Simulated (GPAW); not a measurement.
# In K-edge XANES of CaIn (Pm-3m), part 2 of 3

What does one-electron theory with a core hole give for the In K edge of CaIn (Pm-3m)?

GPAW 26.7.0; X-ray absorption from dipole matrix elements to empty bands, plane-wave PAW LDA.

So far. Step 2 (Ground state of the crystal): The mesh shows no gap, so the system is treated as a metal and the core electron is put at the Fermi level (neutral cell). Step 3 (Spectrum without a core hole, In atom 1): Main maxima below 27 eV (height): 8.2 eV (1.15). A K edge sees empty p states on the absorber.

## Step 5: Spectrum with XCH, In atom 1

The holes are 6.7 Å apart. In GPAW the data set carries the hole's charge, so charge=0 means a charged cell and charge=-1 a neutral one. The excited electron is kept in the cell, where it fills the lowest empty states and screens the hole. After the field has converged, empty bands are computed with the density fixed and the dipole matrix elements are summed.

xas.py reads:

```python
import numpy as np
from ase import Atoms
from ase.parallel import parprint, paropen
from gpaw import GPAW, PW, FermiDirac, Mixer, MixerDif, setup_paths
from gpaw.test import gen
setup_paths.insert(0, '.')
gen('In', name='fch1s', xcname='LDA', corehole=(1, 0, 1), write_xml=True)
from gpaw.mpi import world
world.barrier()

atoms = Atoms('In4Ca4',
    cell=[[3.84336532, 3.84336532, 3.84336532],
     [-3.84336532, 3.84336532, -3.84336532],
     [-3.84336532, 3.84336532, 3.84336532]],
    scaled_positions=[[0.5, 0, 0],
     [0, 0.5, 0],
     [0.5, 0.5, 0.5],
     [0, 0, 0.5],
     [0, 0, 0],
     [0.5, 0.5, 0],
     [0, 0.5, 0.5],
     [0.5, 0, 0.5]],
    pbc=True)
atoms.calc = calc = GPAW(legacy_gpaw=True, mode=PW(430), xc='LDA', setups={0: 'fch1s'},
    kpts={'size': (5, 5, 5), 'gamma': True}, occupations=FermiDirac(0.1),
    charge=-1, mixer=Mixer(0.1, 5, 50), maxiter=150,
    convergence={'density': 0.0001}, txt='scf.txt')
energy = atoms.get_potential_energy() + calc.get_reference_energy()
ef = calc.get_fermi_level()
out = dict(energy=energy, fermi=ef, forces=atoms.get_forces().tolist())
parprint(f'all-electron energy {energy:.4f} eV, Fermi level {ef:.4f} eV')
ev = np.array([[calc.get_eigenvalues(k, s) for k in range(len(calc.get_ibz_k_points()))] for s in range(calc.get_number_of_spins())])
out['homo'], out['lumo'], out['counts'] = ev[ev < ef].max(), ev[ev > ef].min(), sorted(set((ev < ef).sum((0, 2)).tolist()))
out['filled'] = (ev[:, 0] < ef).sum(1).tolist()

from ase.units import Ha
from gpaw.xas import dipole_matrix_elements
nb = int(calc.get_number_of_electrons() / 2) + 138
top, nb = nb, nb + 8 + nb // 12
nscf = calc.fixed_density(kpts={'size': (5, 5, 5), 'gamma': True}, nbands=nb,
    convergence={'bands': top, 'eigenstates': 1e-5}, maxiter=60, txt='nscf.txt')
cell = atoms.cell.array
ops = [cell.T @ U.T @ np.linalg.inv(cell.T) for U in nscf.wfs.kd.symmetry.op_scc]
E = np.arange(-6, 34, 0.1)
fwhm = np.interp(E, [4, 25], [7.91, 7.91])
Y, X, zero, highest = 0, 0, 1e9, 1e9
for spin in range(nscf.get_number_of_spins()):
    wfs = nscf.wfs
    A = dipole_matrix_elements(wfs.setups[0])
    eps = np.zeros((wfs.kd.nibzkpts, nb))
    d = np.zeros((3, A.shape[1], wfs.kd.nibzkpts, nb), complex)
    for kpt in wfs.kpt_u:
        if kpt.s == spin and 0 in kpt.P_ani:
            eps[kpt.k] = kpt.eps_n * Ha
            d[:, :, kpt.k] = (kpt.weight * wfs.nspins / 2) ** 0.5 * np.inner(A, kpt.P_ani[0])
    world.sum(eps)
    world.sum(d)
    T = np.einsum('amkn,bmkn->abkn', d, d.conj()).real
    T = sum(np.einsum('ai,ijkn,bj->abkn', R, T, R) for R in ops) / len(ops)
    empty = eps > ef
    zero, highest = min(zero, eps[empty].min()), min(highest, eps[:, top - 1].min())
    lines = [(eps, T, empty)] if spin == 0 else lines + [(eps, T, empty)]
for eps, T, empty in lines:
    f = np.einsum('aakn->akn', T).reshape(3, -1)
    x = eps.ravel() - zero
    w = np.interp(x, E, fwhm) / 2.35482
    g = np.exp(-0.5 * ((E[:, None] - x) / w) ** 2) / (w * (2 * np.pi) ** 0.5)
    Y = Y + (f * empty.ravel()) @ g.T
    X = X + (f * ~empty.ravel()) @ g.T
out.update(E=E.round(2).tolist(), xas=Y.tolist(), xes=X.tolist(), zero=zero, valid=highest - zero, nk=len(eps), nb=nb)
for i in range(0, len(E), 10):
    parprint(f'{E[i]:7.2f}', *(f'{v:10.3e}' for v in Y[:, i]))
import json
with paropen('out.json', 'w') as f:
    json.dump(out, f)
```

Command:

```sh
OMP_NUM_THREADS=1 mpirun -n 4 gpaw python xas.py
```

Numbers of over 12 decimals in the logs are rounded to 6 here.

What it wrote:

```text
Input parameters:
  charge: -1
  convergence: {density: 0.0001}
  kpts: {gamma: True,
         size: (5, 5, 5)}
  maxiter: 150
  mixer: {backend: pulay,
          beta: 0.1,
          method: separate,
          nmaxold: 5,
          weight: 50}
  mode: {ecut: 430.0,
         name: pw}
  occupations: {fixmagmom: False,
                name: fermi-dirac,
                width: 0.1}
  setups: {0: fch1s}

Initialize ...

[... PAW data sets ...]

Reference energy: -685201.426640  # eV

Spin-paired calculation

[... convergence settings ...]
Symmetries present (total): 12
  [... symmetry matrices ...]

125 k-points: 5 x 5 x 5 Monkhorst-Pack grid
19 k-points in the irreducible part of the Brillouin zone
       k-points in crystal coordinates                weights
   0:     0.00000000    0.00000000    0.00000000          1/125
   1:     0.00000000    0.20000000    0.20000000          6/125
   2:     0.00000000    0.40000000   -0.20000000          6/125
   3:     0.00000000    0.40000000    0.20000000          6/125
   4:     0.00000000    0.40000000    0.40000000          6/125
   5:     0.20000000   -0.40000000    0.40000000          2/125
   6:     0.20000000    0.00000000    0.20000000          6/125
   7:     0.20000000    0.20000000    0.20000000          6/125
   8:     0.20000000    0.20000000    0.40000000         12/125
   9:     0.20000000    0.40000000   -0.20000000          6/125
          ...
  18:     0.40000000    0.40000000    0.40000000          6/125

Wave functions: Plane wave expansion
  Cutoff energy: 430.000 eV
  Number of coefficients (min, max): 4577, 4624
  Pulay-stress correction: 0.000000 eV/Ang^3 (de/decut=0.000000)
  Using FFTW library
  Wavefunction extrapolation:
    Improved wavefunction reuse through dual PAW basis

Occupation numbers: Fermi-Dirac:
  width: 0.1000  # eV

Eigensolver
   Davidson(niter=2)

Densities:
  Coarse grid: 32*32*32 grid
  Fine grid: 64*64*64 grid
  Total Charge: 0.000000

Density mixing:
  Method: separate
  Backend: pulay
  Linear mixing parameter: 0.1
  old densities: 5
  Width of damping distribution: 1.1
  Damping of long wavelength oscillations: 50

[... Hamiltonian set-up ...]
Number of atoms: 8
Number of atomic orbitals: 56
Number of bands in calculation: 56
Number of valence electrons: 93
Bands to converge: occupied

... initialized

Initializing position-dependent things.

Density initialized from atomic densities
Creating initial wave functions:
  56 bands from LCAO basis set

                   Ca
               In

             In       In

          Ca       Ca

                 Ca
             In

Atomic positions and initial magnetic moments

Positions:
   0 In     1.921683    1.921683    1.921683    ( 0.0000,  0.0000,  0.0000)
   1 In    -1.921683    1.921683   -1.921683    ( 0.0000,  0.0000,  0.0000)
   2 In    -1.921683    5.765048    1.921683    ( 0.0000,  0.0000,  0.0000)
   3 In    -1.921683    1.921683    1.921683    ( 0.0000,  0.0000,  0.0000)
   4 Ca     0.000000    0.000000    0.000000    ( 0.0000,  0.0000,  0.0000)
   5 Ca     0.000000    3.843365    0.000000    ( 0.0000,  0.0000,  0.0000)
   6 Ca    -3.843365    3.843365    0.000000    ( 0.0000,  0.0000,  0.0000)
   7 Ca     0.000000    3.843365    3.843365    ( 0.0000,  0.0000,  0.0000)

Unit cell:
           periodic     x           y           z      points  spacing
  1. axis:    yes    3.843365    3.843365    3.843365    32     0.1699
  2. axis:    yes   -3.843365    3.843365   -3.843365    32     0.1699
  3. axis:    yes   -3.843365    3.843365    3.843365    32     0.1699

  Lengths:   6.656904   6.656904   6.656904
  Angles:   70.528779  70.528779 109.471221

Effective grid spacing dv^(1/3) = 0.1907

iter:   1   -37.449130
iter:   2   -36.935408   -0.87  -1.31
iter:   3   -35.920305   -1.36  -1.42
iter:   4   -35.868785   -2.12  -1.63
iter:   5   -35.827189   -2.47  -1.74
iter:   6   -35.901487   -2.41  -2.12
iter:   7   -35.817028   -2.67  -2.15
iter:   8   -35.804208   -3.99  -2.52
iter:   9   -35.804176c  -4.50  -3.20
iter:  10   -35.804059c  -4.97  -3.18
iter:  11   -35.804014c  -6.18  -3.64
iter:  12   -35.803970c  -6.20  -3.82
iter:  13   -35.803970c  -6.08  -3.84
iter:  14   -35.803973c  -7.07  -4.14c
iter:  15   -35.803968c  -6.45  -4.28c
iter:  16   -35.803968c  -7.90c -4.83c

Converged after 16 iterations.

Dipole moment: (-0.000000, 0.000000, -0.000000) |e|*Ang

Energy contributions relative to reference atoms: (reference = -685201.426640)

Kinetic:        +40.181726
Potential:      -28.442410
External:        +0.000000
XC:             -46.431036
Entropy (-ST):   -0.134212
Local:           -1.045142
SIC:             +0.000000
--------------------------
Free energy:    -35.871074
Extrapolated:   -35.803968

Showing only first 2 kpts
 Kpt  Band  Eigenvalues  Occupancy
  0    44      4.32523    2.00000
  0    45      4.32523    2.00000
  0    46      6.26918    0.00524
  0    47      6.26918    0.00524

  1    44      4.45965    1.99999
  1    45      4.56757    1.99997
  1    46      6.25678    0.00593
[...]
Fermi level: 5.67497

No gap
No difference between direct/indirect transitions

Forces in eV/Ang:
  0 In    0.00000   -0.00000   -0.00000
  1 In   -0.00000    0.00000   -0.00000
  2 In   -0.00000   -0.00000    0.00000
  3 In    0.00000    0.00000    0.00000
  4 Ca   -0.00000    0.00000    0.00000
  5 Ca    0.00000    0.00000    0.00000
  6 Ca    0.00000    0.00000   -0.00000
  7 Ca    0.00000    0.00000    0.00000
Scalar-relativistic atomic LDA calculation for In (Indium, Z=49)
Core hole in 1s state (1s occupation: 1.0)
750 radial gridpoints.
|------------------------------------------------|
|------------------------------------------------|
[... the atom generator's iteration count ...]

Energy contributions:
-------------------------
Kinetic:    +5011.498431
XC:          -139.186330
Potential:  -9717.082001
-------------------------
Total:      -4844.769900

state      eigenvalue         ekin         rmax
-----------------------------------------------
1s^1.0 : -1041.429737  1307.814509        0.019
2s^2.0 :  -158.894443   276.621694        0.107
2p^6.0 :  -144.457712   265.266805        0.085
3s^2.0 :   -30.906173    78.936934        0.310
3p^6.0 :   -25.920716    73.967952        0.302
3d^10.0:   -17.751812    67.653522        0.251
4s^2.0 :    -5.129466    21.303129        0.750
4p^6.0 :    -3.583045    18.210022        0.788
4d^10.0:    -1.255654    12.089910        0.885
5s^2.0 :    -0.660150     2.990870        1.992
5p^1.0 :    -0.387573     1.875673        2.413
-----------------------------------------------
(units: Bohr and Hartree)

Generating PAW setup
Kinetic energy of the core from tauc = 5003.343445099466
Cutoffs:
rc(s)=2.240
rc(p)=2.350
rc(d)=2.170
rc(vbar)=2.230
rc(comp)=2.150
rc(nct)=2.350

Kinetic energy of the core states: 4882.741918
Charge: 1.0
Core electrons: 35.0
Valence electrons: 13.0
Pseudo-core charge: 0.399899
Shape function alpha=2.163
Pseudo-electron charge 6.108974
state    eigenvalue         norm
--------------------------------
5s(2) :    -0.660150     1.151852
*s    :     0.339850
5p(1) :    -0.387573     1.028477
*p    :     0.612427
4d(10):    -1.255654     0.237689
*d    :    -0.255654
--------------------------------

Diagonalizing with gridspacing h=0.050

state   all-electron     PAW
-------------------------------
5s:      -0.660150    -0.661222
5p:      -0.387573    -0.389203
4d:      -1.255654    -1.256519
*f:                   -0.025681
-------------------------------
all-electron energy -685237.2306 eV, Fermi level 5.6750 eV
[...]
31.00  1.568e-08  1.568e-08  1.568e-08
  32.00  1.455e-08  1.455e-08  1.455e-08
  33.00  1.324e-08  1.324e-08  1.324e-08
```

The job ended after 1.9 min (4 MPI ranks of Arm Neoverse V2, shared host; peak memory 0.41 GiB; 7.6 min of CPU time).

The In K spectrum, In atom 1, excited-electron core hole (neutral cell) (energy from the lowest empty level; intensity scaled to a mean of 1 over the first 20 eV):

| E (eV) | intensity |
| --- | --- |
| -2.0 | 0.32 |
| -1.4 | 0.39 |
| -0.8 | 0.46 |
| -0.2 | 0.54 |
| 0.4 | 0.62 |
| 1.0 | 0.70 |
| 1.6 | 0.78 |
| 2.2 | 0.85 |
| 2.8 | 0.92 |
| 3.4 | 0.98 |
| 4.0 | 1.04 |
| 4.6 | 1.08 |
| 5.2 | 1.12 |
| 5.8 | 1.14 |
| 6.4 | 1.16 |
| 7.0 | 1.16 |
| 7.6 | 1.16 |
| 8.2 | 1.15 |
| 8.8 | 1.13 |
| 9.4 | 1.11 |
| 10.0 | 1.09 |
| 10.6 | 1.07 |
| 11.2 | 1.04 |
| 11.8 | 1.02 |
| 12.4 | 1.01 |
| 13.0 | 1.00 |
| 13.6 | 0.99 |
| 14.2 | 0.98 |
| 14.8 | 0.98 |
| 15.4 | 0.98 |
| 16.0 | 0.98 |
| 16.6 | 0.97 |
| 17.2 | 0.97 |
| 17.8 | 0.97 |
| 18.4 | 0.96 |
| 19.0 | 0.95 |
| 19.6 | 0.95 |
| 20.2 | 0.94 |
| 20.8 | 0.93 |
| 21.4 | 0.93 |
| 22.0 | 0.93 |
| 22.6 | 0.94 |
| 23.2 | 0.95 |
| 23.8 | 0.96 |
| 24.4 | 0.97 |
| 25.0 | 0.98 |
| 25.6 | 0.99 |
| 26.2 | 1.00 |
| 26.8 | 1.01 |
| 27.4 | 1.01 |
| 28.0 | 1.00 |
| 28.6 | 0.99 |
| 29.2 | 0.97 |
| 29.8 | 0.95 |
| 30.4 | 0.92 |

Main maxima below 27 eV (height): 7.0 eV (1.16). 

## Step 6: Spectrum with FCH, In atom 1

The holes are 6.7 Å apart. In GPAW the data set carries the hole's charge, so charge=0 means a charged cell and charge=-1 a neutral one. The excited electron is left out and a uniform background balances the charge. After the field has converged, empty bands are computed with the density fixed and the dipole matrix elements are summed.

Changed against the first core-hole run: core hole to FCH.

Changes to xas.py since step 5:

```diff
@@ -25,3 +25,3 @@
     kpts={'size': (5, 5, 5), 'gamma': True}, occupations=FermiDirac(0.1),
-    charge=-1, mixer=Mixer(0.1, 5, 50), maxiter=150,
+    charge=0, mixer=Mixer(0.1, 5, 50), maxiter=150,
     convergence={'density': 0.0001}, txt='scf.txt')
```

What it wrote:

```text
Input parameters:
  convergence: {density: 0.0001}
  kpts: {gamma: True,
         size: (5, 5, 5)}
  maxiter: 150
  mixer: {backend: pulay,
          beta: 0.1,
          method: separate,
          nmaxold: 5,
          weight: 50}
  mode: {ecut: 430.0,
         name: pw}
  occupations: {fixmagmom: False,
                name: fermi-dirac,
                width: 0.1}
  setups: {0: fch1s}

Initialize ...

[...]
*d    :    -0.255654
--------------------------------

Diagonalizing with gridspacing h=0.050

state   all-electron     PAW
-------------------------------
5s:      -0.660150    -0.661222
5p:      -0.387573    -0.389203
4d:      -1.255654    -1.256519
*f:                   -0.025681
-------------------------------
all-electron energy -685242.8217 eV, Fermi level 5.5155 eV
[...]
32.00  1.470e-08  1.470e-08  1.470e-08
  33.00  1.339e-08  1.339e-08  1.339e-08
[key lines of the parts left out:]
Converged after 14 iterations.
Dipole moment: (-0.000000, 0.000000, -0.000000) |e|*Ang
Free energy:    -41.465041
Fermi level: 5.51545
```

It took 1.8 min on 4 MPI ranks; peak memory 0.41 GiB.

| E (eV) | first run | this run |
| --- | --- | --- |
| -2.0 | 0.32 | 0.34 |
| -1.0 | 0.44 | 0.46 |
| 0.0 | 0.57 | 0.59 |
| 1.0 | 0.70 | 0.72 |
| 2.0 | 0.83 | 0.85 |
| 3.0 | 0.94 | 0.95 |
| 4.0 | 1.04 | 1.04 |
| 5.0 | 1.11 | 1.11 |
| 6.0 | 1.15 | 1.15 |
| 7.0 | 1.16 | 1.16 |
| 8.0 | 1.16 | 1.15 |
| 9.0 | 1.13 | 1.12 |
| 10.0 | 1.09 | 1.09 |
| 11.0 | 1.05 | 1.05 |
| 12.0 | 1.02 | 1.01 |
| 13.0 | 1.00 | 0.99 |
| 14.0 | 0.98 | 0.98 |
| 15.0 | 0.98 | 0.97 |
| 16.0 | 0.98 | 0.97 |
| 17.0 | 0.97 | 0.97 |
| 18.0 | 0.96 | 0.96 |
| 19.0 | 0.95 | 0.95 |
| 20.0 | 0.94 | 0.93 |
| 21.0 | 0.93 | 0.93 |
| 22.0 | 0.93 | 0.92 |
| 23.0 | 0.94 | 0.93 |
| 24.0 | 0.96 | 0.95 |
| 25.0 | 0.98 | 0.97 |
| 26.0 | 1.00 | 0.99 |
| 27.0 | 1.01 | 1.00 |
| 28.0 | 1.00 | 1.00 |
| 29.0 | 0.98 | 0.98 |
| 30.0 | 0.94 | 0.94 |

Against the first run the r.m.s. difference is 1 %. The highest intensity below 24 eV stays at 7.0 eV.

The photon energy of the zero moves by +0.03 eV.

## Step 7: Spectrum with HCH, In atom 1

The holes are 6.7 Å apart. The data set carries half a charge, which charge=0 leaves uncompensated but for the background. Half a hole is Slater's transition state, a compromise that weakens the attraction. After the field has converged, empty bands are computed with the density fixed and the dipole matrix elements are summed.

Changed against the first core-hole run: core hole from full to half.

Changes to xas.py since step 6:

```diff
@@ -6,3 +6,3 @@
 setup_paths.insert(0, '.')
-gen('In', name='fch1s', xcname='LDA', corehole=(1, 0, 1), write_xml=True)
+gen('In', name='hch1s', xcname='LDA', corehole=(1, 0, 0.5), write_xml=True)
 from gpaw.mpi import world
@@ -23,3 +23,3 @@
     pbc=True)
-atoms.calc = calc = GPAW(legacy_gpaw=True, mode=PW(430), xc='LDA', setups={0: 'fch1s'},
+atoms.calc = calc = GPAW(legacy_gpaw=True, mode=PW(430), xc='LDA', setups={0: 'hch1s'},
     kpts={'size': (5, 5, 5), 'gamma': True}, occupations=FermiDirac(0.1),
```

What it wrote:

```text
Input parameters:
  convergence: {density: 0.0001}
  kpts: {gamma: True,
         size: (5, 5, 5)}
  maxiter: 150
  mixer: {backend: pulay,
          beta: 0.1,
          method: separate,
          nmaxold: 5,
          weight: 50}
  mode: {ecut: 430.0,
         name: pw}
  occupations: {fixmagmom: False,
                name: fermi-dirac,
                width: 0.1}
  setups: {0: hch1s}

Initialize ...

[...]
*d    :     0.043304
--------------------------------

Diagonalizing with gridspacing h=0.050

state   all-electron     PAW
-------------------------------
5s:      -0.475808    -0.476686
5p:      -0.232319    -0.233428
4d:      -0.956696    -0.957615
*f:                    0.022987
-------------------------------
all-electron energy -699316.4450 eV, Fermi level 5.5233 eV
[...]
32.00  1.542e-08  1.542e-08  1.542e-08
  33.00  1.409e-08  1.409e-08  1.409e-08
[key lines of the parts left out:]
Converged after 13 iterations.
Dipole moment: (-0.000000, 0.000000, -0.000000) |e|*Ang
Free energy:    -33.209851
Fermi level: 5.52335
```

Run time: 1.8 min. Hardware: 4 MPI ranks; peak memory 0.41 GiB.

| E (eV) | first run | this run |
| --- | --- | --- |
| -2.0 | 0.32 | 0.32 |
| -1.0 | 0.44 | 0.43 |
| 0.0 | 0.57 | 0.56 |
| 1.0 | 0.70 | 0.68 |
| 2.0 | 0.83 | 0.80 |
| 3.0 | 0.94 | 0.91 |
| 4.0 | 1.04 | 1.00 |
| 5.0 | 1.11 | 1.07 |
| 6.0 | 1.15 | 1.12 |
| 7.0 | 1.16 | 1.15 |
| 8.0 | 1.16 | 1.15 |
| 9.0 | 1.13 | 1.14 |
| 10.0 | 1.09 | 1.11 |
| 11.0 | 1.05 | 1.07 |
| 12.0 | 1.02 | 1.04 |
| 13.0 | 1.00 | 1.01 |
| 14.0 | 0.98 | 1.00 |
| 15.0 | 0.98 | 0.99 |
| 16.0 | 0.98 | 0.99 |
| 17.0 | 0.97 | 0.99 |
| 18.0 | 0.96 | 0.98 |
| 19.0 | 0.95 | 0.97 |
| 20.0 | 0.94 | 0.95 |
| 21.0 | 0.93 | 0.94 |
| 22.0 | 0.93 | 0.94 |
| 23.0 | 0.94 | 0.94 |
| 24.0 | 0.96 | 0.96 |
| 25.0 | 0.98 | 0.98 |
| 26.0 | 1.00 | 1.00 |
| 27.0 | 1.01 | 1.01 |
| 28.0 | 1.00 | 1.02 |
| 29.0 | 0.98 | 1.00 |
| 30.0 | 0.94 | 0.97 |

Against the first run the r.m.s. difference is 2 %. The highest intensity below 24 eV goes from 7.0 eV (1.16) to 7.6 eV (1.15).

## Step 8: Cell without a hole, the energy reference

The cell and mesh change for the next run, so it gets a reference energy of its own.

scf.py reads:

```python
import numpy as np
from ase import Atoms
from ase.parallel import parprint, paropen
from gpaw import GPAW, PW, FermiDirac, Mixer, MixerDif, setup_paths
from gpaw.test import gen
setup_paths.insert(0, '.')
gen('In', name='nch1s', xcname='LDA', corehole=(1, 0, 0), write_xml=True)
from gpaw.mpi import world
world.barrier()

atoms = Atoms('InCa',
    cell=[[3.84336532, 0, 0],
     [0, 3.84336532, 0],
     [0, 0, 3.84336532]],
    scaled_positions=[[0.5, 0.5, 0.5],
     [0, 0, 0]],
    pbc=True)
atoms.calc = calc = GPAW(legacy_gpaw=True, mode=PW(430), xc='LDA', setups={0: 'nch1s'},
    kpts={'size': (6, 6, 6), 'gamma': True}, occupations=FermiDirac(0.1),
    charge=0, mixer=Mixer(0.1, 5, 50), maxiter=150,
    convergence={'density': 0.0001}, txt='scf.txt')
energy = atoms.get_potential_energy() + calc.get_reference_energy()
ef = calc.get_fermi_level()
out = dict(energy=energy, fermi=ef, forces=atoms.get_forces().tolist())
parprint(f'all-electron energy {energy:.4f} eV, Fermi level {ef:.4f} eV')
ev = np.array([[calc.get_eigenvalues(k, s) for k in range(len(calc.get_ibz_k_points()))] for s in range(calc.get_number_of_spins())])
out['homo'], out['lumo'], out['counts'] = ev[ev < ef].max(), ev[ev > ef].min(), sorted(set((ev < ef).sum((0, 2)).tolist()))
out['filled'] = (ev[:, 0] < ef).sum(1).tolist()
import json
with paropen('out.json', 'w') as f:
    json.dump(out, f)
```

Command:

```sh
OMP_NUM_THREADS=1 mpirun -n 4 gpaw python scf.py
```

What it wrote:

```text
Input parameters:
  convergence: {density: 0.0001}
  kpts: {gamma: True,
         size: (6, 6, 6)}
  maxiter: 150
  mixer: {backend: pulay,
          beta: 0.1,
          method: separate,
          nmaxold: 5,
          weight: 50}
  mode: {ecut: 430.0,
         name: pw}
  occupations: {fixmagmom: False,
                name: fermi-dirac,
                width: 0.1}
  setups: {0: nch1s}

Initialize ...

[...]
*s    :     0.688594
5p(1) :    -0.099218     1.008179
*p    :     0.900782
4d(10):    -0.688051     0.308169
*d    :     0.311949
--------------------------------

Diagonalizing with gridspacing h=0.050

state   all-electron     PAW
-------------------------------
5s:      -0.311406    -0.312130
5p:      -0.099218    -0.099945
4d:      -0.688051    -0.689005
*f:                    0.063553
-------------------------------
all-electron energy -178307.4641 eV, Fermi level 5.7469 eV
[key lines of the parts left out:]
Converged after 18 iterations.
Dipole moment: (-0.000000, -0.000000, 0.000000) |e|*Ang
Free energy:     -6.781423
Fermi level: 5.74688
```

Wall time 4.2 s (4 MPI ranks); peak memory 0.17 GiB; 16 s of CPU time.

[end of part 2 of 3]

[Banner, clock and machine lines of the logs are left out without a mark of their own.]

[Logs are printed without paths, hosts, clocks, repeated set-up lines and the standing remarks that a program may print on its own settings, such as how far it seeks lower states.]

[Hosts, paths, dates, database ids (printed as entryN), source tags and the programs' standing remarks are cut or masked in the printed files.]

[Lists of maxima count a maximum above −3 eV only where it reaches 4 % of the highest in the window and stands out from its surroundings by 2 % of it (1.5 % where it reaches 55 %); shoulders and weaker maxima are passed over, and of the rest the first, up to two pre-edge ones and the few strongest are named.]
